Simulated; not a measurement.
**CdF2 (Fm-3m): a sound gap and some common mistakes**

A sound PBE run on CdF2 (Fm-3m) is set beside faulty ones.

Calculated with an electronic-structure code; DFT, PBE, plane waves, PAW; PAW set soft_1.

### Step 1. The structure

Symmetry: Fm-3m, No. 225, cubic system. The conventional cell has a = 5.388 Å, b = 5.388 Å, c = 5.388 Å, α = 90.00°, β = 90.00°, γ = 90.00°. Nearest to Cd lie 8 F at 2.33 Å. Nearest to F lie 4 Cd at 2.33 Å. Farther neighbours and most contacts between anions are not listed.

The cell and positions come from the Crystallography Open Database and are kept as given unless a step says otherwise.

### Step 2. The sound run: PBE bands

The cheap functional maps the bands first; the places of the edges decide which points the dearer methods must see.

input.yaml

```yaml
crystal:
  lattice:
    - [0.0, 2.694, 2.694]
    - [2.694, 0.0, 2.694]
    - [2.694, 2.694, 0.0]
  atoms:
    - { symbol: Cd, position: [0.0, 0.0, 0.0] }
    - { symbol: F, position: [0.25, 0.25, 0.25] }
    - { symbol: F, position: [0.75, 0.75, 0.75] }
kpoints:
  mp_grid: { grid: [8, 8, 8] }
  band_path:
    path:
      - [[0.0, 0.0, 0.0], [0.5, 0.0, 0.5], [0.625, 0.25, 0.625]]
      - [[0.375, 0.375, 0.75], [0.0, 0.0, 0.0], [0.5, 0.5, 0.5], [0.5, 0.25, 0.75], [0.5, 0.0, 0.5]]
    npoints: 10
hamiltonian:
  xc: pbe
  pseudopotentials: { kind: paw, paw: { folder: soft_1 } }
scf:
  occupations: { method: fermi_dirac, width: 0.02 }
  n_extra_bands: 5
output:
  eigenvalues: true
  forces: true
  stress: true
```

Started as:

```console
> dft run input.yaml --threads 24 --pin off --max-ram 82944MiB --backend cuda --events-out ev --progress --plain --runs-dir out --devices 1 --max-vram 78GiB
```

Numbers of over 12 decimals in the logs are rounded to 6 here.

Log:

```text
scf.n_extra_bands = 5 over 17 filled bands (N_el = 34.0): the run solves 22 bands
GPUs: using 1 of 1 available (devices: 1).
Engine: dft, aarch64-unknown-linux-gnu
Pseudopotentials: kind: paw
Pseudopotential: Cd, paw, valence charge 20, recommended cutoff 420 eV (normal), soft_1/Cd.paw
Pseudopotential: F, paw, valence charge 7, recommended cutoff 420 eV (normal), soft_1/F.paw
Functional definition: PBE
  parameter kappa = 0.804
  parameter beta = 0.066725
  exchange = pbe_x(kappa = kappa, mu = beta*pi^2/3)
  correlation = pbe_c(beta = beta)
device memory: the entry about to start is reckoned to put 0.8 GiB on a device that reports 162.2 GiB free (of which the cap on the GPU budget leaves the run 78.0 GiB)
GPU FFT provider: cuFFT
GPU libraries: cuBLAS 13.8.1, cuFFT 12.4.0, cuSOLVER 12.3.2
GPU matrix products: emulated (plane waves: as basis.precision tells), large ones in fixed point in workspaces of 1.00 GiB
Crystal: 3 atoms, lattice volume = 39.104 Å³
Basis set: ecut = 420 eV, 749 PW (Γ), exchange–correlation on 54×54×54 points (8 copies of the dense FFT grid, shifted against one another)
Bands: 22, of which v1, the nominal top of the filled ones, is band 17 counted from 1 (16 counted from 0)
Symmetry: 48 space group operations
Space group: Fm-3m (ITA 225), of the structure as read, at distance tolerance 3.4e-5 Å
k-points: 29 of 512
Non-local potential: Cd, projectors of the file, l = 0: 3, l = 1: 2, l = 2: 2, l = 3: 1
Non-local potential: F, projectors of the file, l = 0: 2, l = 1: 2, l = 2: 1
PAW form: soft (Blöchl's): semilocal exchange-correlation on the pseudo side does not see the compensation charge
PAW one-centre angular grid: Cd, 590 points (default); XC on 64 Gauss nodes
PAW one-centre angular grid: F, 110 points (default); XC on 64 Gauss nodes
Initial density: superposition of atomic densities (chi_scale 0.1, normalization cell, long waves kept (reshape's long-wave potential 0.00 eV rms))
Initial wavefunctions: pseudopotential atomic-orbital guess
GPU buffer pool allocated for 19683 grid points (all kernels)
GPU transforms: local potential and band sums: pruned to the plane-wave sphere, on 25×25×25
Functional: x = pbe(κ = 0.804, μ = 0.219515), c = pbe(β = 0.066725)
SCF iter   1: F=—  HF=-9877.399804 eV  |F-HF|=—  |Δ(HF+E_count)|=         —  Δρ=2.13e-1  dr2=1.55e1  ethr=3.10e-3  ⟨swp⟩=5.0  Hψ=2822  notcnv=0
preconditioner: auto → none  [insulator: Δε(μ)=0.256 eV  Ē_g=18.309 eV  σ=0.020 eV  W_gap=0.99  n_scr=14 (ndim 8)  ℏωp=30.3 eV  f_vac=0.099  D(μ)=0.00/eV (n_scr^D=0)  ε∞_Penn≈3.7]
SCF iter   2: F=—  HF=-9873.514786 eV  |F-HF|=—  |Δ(HF+E_count)|=    3.89e0  Δρ=1.34e-1  dr2=4.32e0  ethr=3.10e-3  ⟨swp⟩=3.9  Hψ=1846  notcnv=0
SCF iter   3: F=—  HF=-9872.203040 eV  |F-HF|=—  |Δ(HF+E_count)|=    1.31e0  Δρ=2.07e-2  dr2=7.85e-2  ethr=3.10e-3  ⟨swp⟩=3.0  Hψ=1400  notcnv=0  defer=29
SCF iter   4: F=—  HF=-9872.209346 eV  |F-HF|=—  |Δ(HF+E_count)|=   6.31e-3  Δρ=6.02e-3  dr2=4.61e-3  ethr=2.31e-4  ⟨swp⟩=3.0  Hψ=1427  notcnv=0  defer=29
SCF iter   5: F=—  HF=-9872.213159 eV  |F-HF|=—  |Δ(HF+E_count)|=   3.81e-3  Δρ=5.68e-4  dr2=9.03e-5  ethr=1.36e-5  ⟨swp⟩=2.0  Hψ=1189  notcnv=0  defer=29
SCF iter   6: F=—  HF=-9872.213680 eV  |F-HF|=—  |Δ(HF+E_count)|=   5.21e-4  Δρ=3.56e-4  dr2=3.75e-5  ethr=2.66e-7  ⟨swp⟩=2.0  Hψ=1116  notcnv=0  defer=29
SCF iter   7: F=—  HF=-9872.213669 eV  |F-HF|=—  |Δ(HF+E_count)|=   1.09e-5  Δρ=7.97e-5  dr2=1.96e-6  ethr=1.10e-7  ⟨swp⟩=3.0  Hψ=1003  notcnv=0  defer=29
SCF iter   8: F=-9872.213669 eV  HF=-9872.213669 eV  |F-HF|=2.04e-8  |Δ(HF+E_count)|=   5.38e-7  Δρ=9.81e-6  dr2=3.02e-8  ethr=2.94e-10  ⟨swp⟩=7.7  Hψ=3472  notcnv=0
SCF 1 converged in 8 iterations: F = -9872.213669 eV  dr2 = 3.02e-8
[...]
device memory: the entry about to start is reckoned to put 1.0 GiB on a device that reports 161.3 GiB free (of which the cap on the GPU budget leaves the run 78.0 GiB)
NSCF: frozen V_eff on 62 k-points, pencils in batches of 32, up to order 100
SCF converged after 8 iterations
Free energy (F): -9872.213669 eV
Harris-Foulkes:  -9872.213669 eV  (|F-HF|=2.04e-8)
Internal energy: -9872.213669 eV  (E = F + TS)
E sigma→0 (E₀):  -9872.213669 eV
Fermi energy:    8.001262 eV
--- Per-component energies (eV) ---
  E_band       = -481.014339
  E_kinetic    = 836.253682
  E_local      = -4266.747010  (includes V_loc(G=0)·N_el)
  E_nonlocal   = 298.645608
  E_hartree    = 1875.725990
  E_xc         = -309.689902
  E_vxc        = -392.430452  (∫ρ·V_xc dr)
  E_paw        = -4512.547412  (= ΣΔE_a)
  E_vpaw       = -708.198971  (= ΣTr[D̂ρ^β])
  E_aug_tail   = 0.002009  (compensation charges beyond the density's cutoff)
  E_ewald      = -3793.856633
  E_smearing   = -0.000000  (= −TS)
  E_closure    = -0.000000  (closes the sum)
  Σ components = -9872.213669   (vs F -9872.213669, Δ=0.00e0)
--- Forces (eV/Å), atoms counted from 1 ---
  atom   1  Cd    -0.00000000    -0.00000000    -0.00000000
  atom   2  F     -0.00000000     0.00000000    -0.00000000
  atom   3  F     -0.00000000     0.00000000     0.00000000
  max |Σ_I F_I| component: 1.62e-17 eV/Å
--- Stress (GPa, compression-positive) ---
        5.468106      -0.000000       0.000000
       -0.000000       5.468106       0.000000
        0.000000      -0.000000       5.468106
  P = ⅓ Tr σ = 5.4681 GPa (54.681 kbar)
--- Band table (eV; the first three rows and the last of 29) ---
  k-point 0: bands = [... 13 lower, 5.4533, 5.9337, 5.9337, 5.9337, 9.5294, 19.1348, 19.1348, 19.1348, ... 1 higher]
  k-point 1: bands = [... 13 lower, 5.3492, 5.8263, 5.9444, 5.9444, 10.1068, 18.4233, 19.3653, 19.3653, ... 1 higher]
  k-point 2: bands = [... 13 lower, 5.0680, 5.3082, 5.9799, 5.9799, 11.4060, 17.2495, 19.9611, 19.9611, ... 1 higher]
  k-point 28: bands = [... 13 lower, 4.9044, 4.9044, 5.8279, 6.4306, 14.5251, 17.9399, 18.1333, 18.1333, ... 1 higher]
```

Run time: 1.2 s. Hardware: 1 × NVIDIA GB200 (shared by 2 runs) with 24 threads of Arm Neoverse V2, shared host; peak memory 1 GiB; 2.2 s of CPU time.

The column dr2 measures how far the density is from self-consistency, as an energy; F and HF (Harris–Foulkes) agree once it is small.

This step gave:

```
pressure             : 5.468 GPa
filled bands         : 17
gap                  : 3.099 eV
valence top at       : W
conduction bottom at : Γ
least direct gap     : 3.596 eV
```

The gap is indirect, with the least direct gap 0.50 eV higher. The pressure of 5 GPa says that this functional would expand the cell; it is kept.

### Step 3. Faulty input 1

input.yaml, the sections that differ from step 2:

```yaml
kpoints:
  mp_grid: { grid: [8, 8, 8] }
  band_path:
    path:
      - [0.0, 0.0, 0.0]
      - [0.5, 0.0, 0.5]
      - [0.625, 0.25, 0.625]
      - [0.375, 0.375, 0.75]
      - [0.5, 0.5, 0.5]
      - [0.5, 0.25, 0.75]
    npoints: 1
scf:
  occupations: { method: fermi_dirac, width: 1.0 }
  n_extra_bands: 14
# crystal, hamiltonian, output: as in step 2
```

Log:

```text
[...]
GPUs: using 1 of 1 available (devices: 1).
[...]
GPU FFT provider: cuFFT
GPU libraries: cuBLAS 13.8.1, cuFFT 12.4.0, cuSOLVER 12.3.2
[...]
Crystal: 3 atoms, lattice volume = 39.104 Å³
Basis set: ecut = 420 eV, 749 PW (Γ), exchange–correlation on 54×54×54 points (8 copies of the dense FFT grid, shifted against one another)
Bands: 31, of which v1, the nominal top of the filled ones, is band 17 counted from 1 (16 counted from 0)
Symmetry: 48 space group operations
[...]
k-points: 29 of 512
[...]
GPU buffer pool allocated for 19683 grid points (all kernels)
[...]
SCF iter   1: F=—  HF=-9878.069183 eV  |F-HF|=—  |Δ(HF+E_count)|=         —  Δρ=2.21e-1  dr2=1.72e1  ethr=3.10e-3  ⟨swp⟩=5.3  Hψ=3824  notcnv=0
[...]
SCF iter  10: F=-9872.486361 eV  HF=-9872.486361 eV  |F-HF|=1.21e-8  |Δ(HF+E_count)|=   5.15e-7  Δρ=6.13e-6  dr2=8.52e-9  ethr=2.94e-10  ⟨swp⟩=6.6  Hψ=4281  notcnv=0
SCF 1 converged in 10 iterations: F = -9872.486361 eV  dr2 = 8.52e-9
[...]
NSCF: frozen V_eff on 6 k-points
SCF converged after 10 iterations
Free energy (F): -9872.486361 eV
[...]
Internal energy: -9871.415635 eV  (E = F + TS)
E sigma→0 (E₀):  -9871.950998 eV
Entropy (-TS):   -1.070726 eV (-356.909 meV/atom)
Fermi energy:    9.846205 eV
[...]
--- Stress (GPa, compression-positive) ---
        8.642785       0.000000       0.000000
        0.000000       8.642785      -0.000000
       -0.000000      -0.000000       8.642785
  P = ⅓ Tr σ = 8.6428 GPa (86.428 kbar)
--- Band table (eV; the first three rows and the last of 29) ---
  k-point 0: bands = [... 13 lower, 5.3290, 5.8440, 5.8440, 5.8440, 9.4873, 19.1094, 19.1094, 19.1094, ... 10 higher]
  k-point 1: bands = [... 13 lower, 5.2299, 5.7331, 5.8509, 5.8509, 10.0566, 18.3862, 19.3386, 19.3386, ... 10 higher]
  k-point 2: bands = [... 13 lower, 4.9545, 5.2158, 5.8821, 5.8821, 11.3464, 17.1962, 19.9312, 19.9312, ... 10 higher]
  k-point 28: bands = [... 13 lower, 4.8021, 4.8021, 5.6990, 6.3117, 14.4775, 17.8466, 18.0845, 18.0845, ... 10 higher]
```

The job ended after 1.4 s (1 × NVIDIA GB200 (shared by 2 runs) with 24 threads; peak memory 1.1 GiB).

It printed:

```
Fermi energy     : 9.846 eV
pressure         : 8.643 GPa
gap              : 3.176 eV
least direct gap : 3.643 eV
```

What is the fault?

The run ended normally, though the input holds a fault or crude settings.

The fault: smearing of electronvolts. Such a width moves electrons across the gap and changes the density. The gap by band count reads 3.18 eV against 3.10 eV.

### Step 4. Faulty input 2

input.yaml, the sections that differ from step 3:

```yaml
kpoints:
  mp_grid: { grid: [1, 1, 1] }
scf:
  occupations: { method: fermi_dirac, width: 0.02 }
  n_extra_bands: 5
# crystal, hamiltonian, output: as in step 3
```

Log:

```text
[...]
GPUs: using 1 of 1 available (devices: 1).
[...]
GPU FFT provider: cuFFT
GPU libraries: cuBLAS 13.8.1, cuFFT 12.4.0, cuSOLVER 12.3.2
[...]
Crystal: 3 atoms, lattice volume = 39.104 Å³
Basis set: ecut = 420 eV, 749 PW (Γ), exchange–correlation on 54×54×54 points (8 copies of the dense FFT grid, shifted against one another)
Bands: 22, of which v1, the nominal top of the filled ones, is band 17 counted from 1 (16 counted from 0)
Symmetry: 48 space group operations
[...]
k-points: 1
[...]
GPU buffer pool allocated for 19683 grid points (all kernels)
[...]
SCF iter   1: F=—  HF=-9869.688085 eV  |F-HF|=—  |Δ(HF+E_count)|=         —  Δρ=1.57e-1  dr2=7.54e0  ethr=3.10e-3  ⟨swp⟩=5.0  Hψ=98  notcnv=0
[...]
SCF iter   7: F=-9866.837861 eV  HF=-9866.837861 eV  |F-HF|=1.27e-8  |Δ(HF+E_count)|=   1.80e-6  Δρ=1.27e-5  dr2=3.93e-8  ethr=2.94e-10  ⟨swp⟩=8.0  Hψ=119  notcnv=0
SCF 1 converged in 7 iterations: F = -9866.837861 eV  dr2 = 3.93e-8
[...]
SCF converged after 7 iterations
Free energy (F): -9866.837861 eV
[...]
Internal energy: -9866.837861 eV  (E = F + TS)
E sigma→0 (E₀):  -9866.837861 eV
Fermi energy:    8.410227 eV
[...]
--- Stress (GPa, compression-positive) ---
       27.868835       0.000000      -0.000000
       -0.000000      27.868835       0.000000
        0.000000      -0.000000      27.868835
  P = ⅓ Tr σ = 27.8688 GPa (278.688 kbar)
--- Band table (eV) ---
  k-point 0: bands = [... 13 lower, 6.9502, 6.9788, 6.9788, 6.9788, 9.8154, 19.2721, 19.2721, 19.2721, ... 1 higher]
```

Run time: 0.82 s. Hardware: 1 × NVIDIA GB200 (shared by 2 runs) with 24 threads; peak memory 0.93 GiB.

It printed:

```
Fermi energy     : 8.410 eV
pressure         : 27.87 GPa
gap              : 2.837 eV
least direct gap : 2.837 eV
```

Question: What is the fault?

The run ended normally, though the input holds a fault or crude settings.

The fault: gap read at the zone centre alone. One k point gives a poor density, and only the levels at Γ. The gap by band count reads 2.84 eV against 3.10 eV.

### Step 5. Faulty input 3

input.yaml, the sections that differ from step 4:

```yaml
kpoints:
  mp_grid: { grid: [8, 8, 8] }
  band_path:
    path:
      - [0.0, 0.0, 0.0]
      - [0.5, 0.0, 0.5]
      - [0.625, 0.25, 0.625]
      - [0.375, 0.375, 0.75]
      - [0.5, 0.5, 0.5]
      - [0.5, 0.25, 0.75]
    npoints: 1
scf:
  occupations: { method: fermi_dirac, width: 0.02 }
  n_extra_bands: 5
  max_iter: 60
basis:
  ecutwfc: 80
# crystal, hamiltonian, output: as in step 4
```

Log:

```text
Warning: basis.ecutwfc = 80 eV is below the records' recommended 420 eV, and the density's cutoff is lower with it unless basis.ecutrho_ratio is high enough to keep the records' density cutoff: compare with a run at a higher cutoff
[...]
GPUs: using 1 of 1 available (devices: 1).
[...]
GPU FFT provider: cuFFT
GPU libraries: cuBLAS 13.8.1, cuFFT 12.4.0, cuSOLVER 12.3.2
[...]
Crystal: 3 atoms, lattice volume = 39.104 Å³
Basis set: ecut = 80 eV, 59 PW (Γ), exchange–correlation on 24×24×24 points (8 copies of the dense FFT grid, shifted against one another)
Bands: 22, of which v1, the nominal top of the filled ones, is band 17 counted from 1 (16 counted from 0)
Symmetry: 48 space group operations
[...]
k-points: 29 of 512
[...]
GPU buffer pool allocated for 1728 grid points (all kernels)
GPU transforms: local potential and band sums: the whole-box path, slower on large boxes, on 12×12×12 (no pruned transform is built for box sides of 12 points)
[...]
SCF iter   1: F=—  HF=-9439.536074 eV  |F-HF|=—  |Δ(HF+E_count)|=         —  Δρ=1.40e0  dr2=4.92e2  ethr=3.10e-3  ⟨swp⟩=3.7  Hψ=3502  notcnv=0
[...]
SCF iter   9: F=-9087.887974 eV  HF=-9087.887974 eV  |F-HF|=4.18e-11  |Δ(HF+E_count)|=   6.15e-8  Δρ=5.85e-7  dr2=8.40e-11  ethr=2.94e-10  ⟨swp⟩=4.8  Hψ=2848  notcnv=0
SCF 1 converged in 9 iterations: F = -9087.887974 eV  dr2 = 8.40e-11
[...]
SCF converged after 9 iterations
Free energy (F): -9087.887974 eV
[...]
Internal energy: -9087.884192 eV  (E = F + TS)
E sigma→0 (E₀):  -9087.886083 eV
Entropy (-TS):   -0.003782 eV (-1.261 meV/atom)
Fermi energy:    14.881441 eV
[...]
--- Stress (GPa, compression-positive) ---
     -298.116868       0.000000       0.000000
        0.000000    -298.116868       0.000000
       -0.000000      -0.000000    -298.116868
  P = ⅓ Tr σ = -298.1169 GPa (-2981.169 kbar)
--- Band table (eV; the first three rows and the last of 29) ---
  k-point 0: bands = [... 13 lower, 9.0056, 11.2079, 13.8402, 13.8402, 13.8402, 25.4362, 25.4362, 25.4362, ... 1 higher]
  k-point 1: bands = [... 13 lower, 9.0822, 9.0822, 12.1383, 12.1383, 14.0682, 24.4593, 25.4224, 25.4224, ... 1 higher]
  k-point 2: bands = [... 13 lower, 9.3191, 9.3191, 11.6655, 11.6655, 15.5007, 23.8813, 26.3565, 26.3565, ... 1 higher]
  k-point 28: bands = [... 13 lower, 10.2874, 10.2874, 12.5313, 14.1326, 14.6552, 22.8521, 22.8521, 25.1742, ... 1 higher]
```

It took 1.6 s on 1 × NVIDIA GB200 (shared by 2 runs) with 24 threads; peak memory 0.98 GiB; 2 s of CPU time.

It printed:

* Fermi energy: 14.88 eV
* pressure: -298.1 GPa
* gap: -1.630 eV
* least direct gap: 0 eV

What is the fault?

The run ended normally, though the input holds a fault or crude settings.

The fault: cutoff far too low. The basis can't hold the pseudo-orbitals, so levels and energy are far off. The gap by band count reads -1.63 eV (the bands overlap) against 3.10 eV.

### Step 6. Faulty input 4

input.yaml, the sections that differ from step 5:

```yaml
crystal:
  lattice:
    - [0.0, 5.0909221134, 5.0909221134]
    - [5.0909221134, 0.0, 5.0909221134]
    - [5.0909221134, 5.0909221134, 0.0]
  atoms:
    - { symbol: Cd, position: [0.0, 0.0, 0.0] }
    - { symbol: F, position: [0.25, 0.25, 0.25] }
    - { symbol: F, position: [0.75, 0.75, 0.75] }
kpoints:
  mp_grid: { grid: [2, 2, 2] }
scf:
  occupations: { method: fermi_dirac, width: 0.1 }
  n_extra_bands: 5
  max_iter: 50
# hamiltonian, output: as in step 5
# basis: removed
```

Log:

```text
[...]
GPUs: using 1 of 1 available (devices: 1).
[...]
GPU FFT provider: cuFFT
GPU libraries: cuBLAS 13.8.1, cuFFT 12.4.0, cuSOLVER 12.3.2
[...]
Crystal: 3 atoms, lattice volume = 263.888 Å³
Basis set: ecut = 420 eV, 5065 PW (Γ), exchange–correlation on 100×100×100 points (8 copies of the dense FFT grid, shifted against one another)
Bands: 22, of which v1, the nominal top of the filled ones, is band 17 counted from 1 (16 counted from 0)
Symmetry: 48 space group operations
[...]
k-points: 3 of 8
[...]
GPU buffer pool allocated for 125000 grid points (all kernels)
[...]
SCF iter   1: F=—  HF=-9872.267318 eV  |F-HF|=—  |Δ(HF+E_count)|=         —  Δρ=6.98e-2  dr2=2.32e1  ethr=3.10e-3  ⟨swp⟩=5.7  Hψ=280  notcnv=0
[...]
SCF iter  18: F=-9864.377542 eV  HF=-9864.377542 eV  |F-HF|=1.31e-8  |Δ(HF+E_count)|=   6.62e-8  Δρ=2.27e-6  dr2=1.49e-8  ethr=2.94e-10  ⟨swp⟩=2.3  Hψ=235  notcnv=0
SCF 1 converged in 18 iterations: F = -9864.377542 eV  dr2 = 1.49e-8
[...]
SCF converged after 18 iterations
Free energy (F): -9864.377542 eV
[...]
Internal energy: -9863.960859 eV  (E = F + TS)
E sigma→0 (E₀):  -9864.169200 eV
Entropy (-TS):   -0.416684 eV (-138.895 meV/atom)
Fermi energy:    -5.313371 eV
[...]
--- Stress (GPa, compression-positive) ---
       -0.948099      -0.000000      -0.000000
        0.000000      -0.948099       0.000000
       -0.000000       0.000000      -0.948099
  P = ⅓ Tr σ = -0.9481 GPa (-9.481 kbar)
--- Band table (eV) ---
  k-point 0: bands = [... 13 lower, -5.5782, -5.5513, -5.5513, -5.5513, -5.4375, 0.2813, 0.2813, 0.2813, ... 1 higher]
  k-point 1: bands = [... 13 lower, -5.5679, -5.5679, -5.5642, -5.5642, -5.2645, -0.2700, 0.2428, 0.2428, ... 1 higher]
  k-point 2: bands = [... 13 lower, -5.5896, -5.5455, -5.5455, -5.5419, -5.2342, -0.2450, 0.1439, 0.1439, ... 1 higher]
```

It took 1.4 s on 1 × NVIDIA GB200 (shared by 2 runs) with 24 threads; peak memory 1.1 GiB; 2 s of CPU time.

It printed:

- Fermi energy: -5.313 eV
- pressure: -0.9481 GPa
- gap: 0.1043 eV
- least direct gap: 0.1137 eV

Q: What is wrong here?

The run ended normally, though the input holds a fault or crude settings.

The fault: lattice typed in bohr. The numbers were read as ångström, so the cell is 1.89 times too long in every direction and the atoms are nearly free. The gap by band count reads 0.10 eV against 3.10 eV.

### Step 7. Summary of results

```yaml
sound_run: gap 3.10 eV
smearing_of_electronvolts: converged, gap 3.18 eV
gap_read_at_the_zone_centre_alone: converged, gap 2.84 eV
cutoff_far_too_low: converged, gap -1.63 eV
lattice_typed_in_bohr: converged, gap 0.10 eV
```

4 of the 4 faulty inputs ran to the end and printed a gap: a normal exit is no proof of a sound input, and warnings, forces and pressure in the log are worth a look.

[Paths, hosts, dates, memory and timing lines, banners, echoed tables and standing remarks are left out of the program output.]

[Logs are printed without paths, hosts, clocks, repeated set-up lines and the standing remarks that a program may print on its own settings, such as how far it seeks lower states.]

[Runs of the session that timed out or met a known fault of the program may be left out.]

[Cells called generated may have been cut or substituted from an entry of the Crystallography Open Database or the Materials Project.]

[Hosts, paths, dates, database ids (printed as entryN), source tags and the programs' standing remarks are cut or masked in the printed files.]
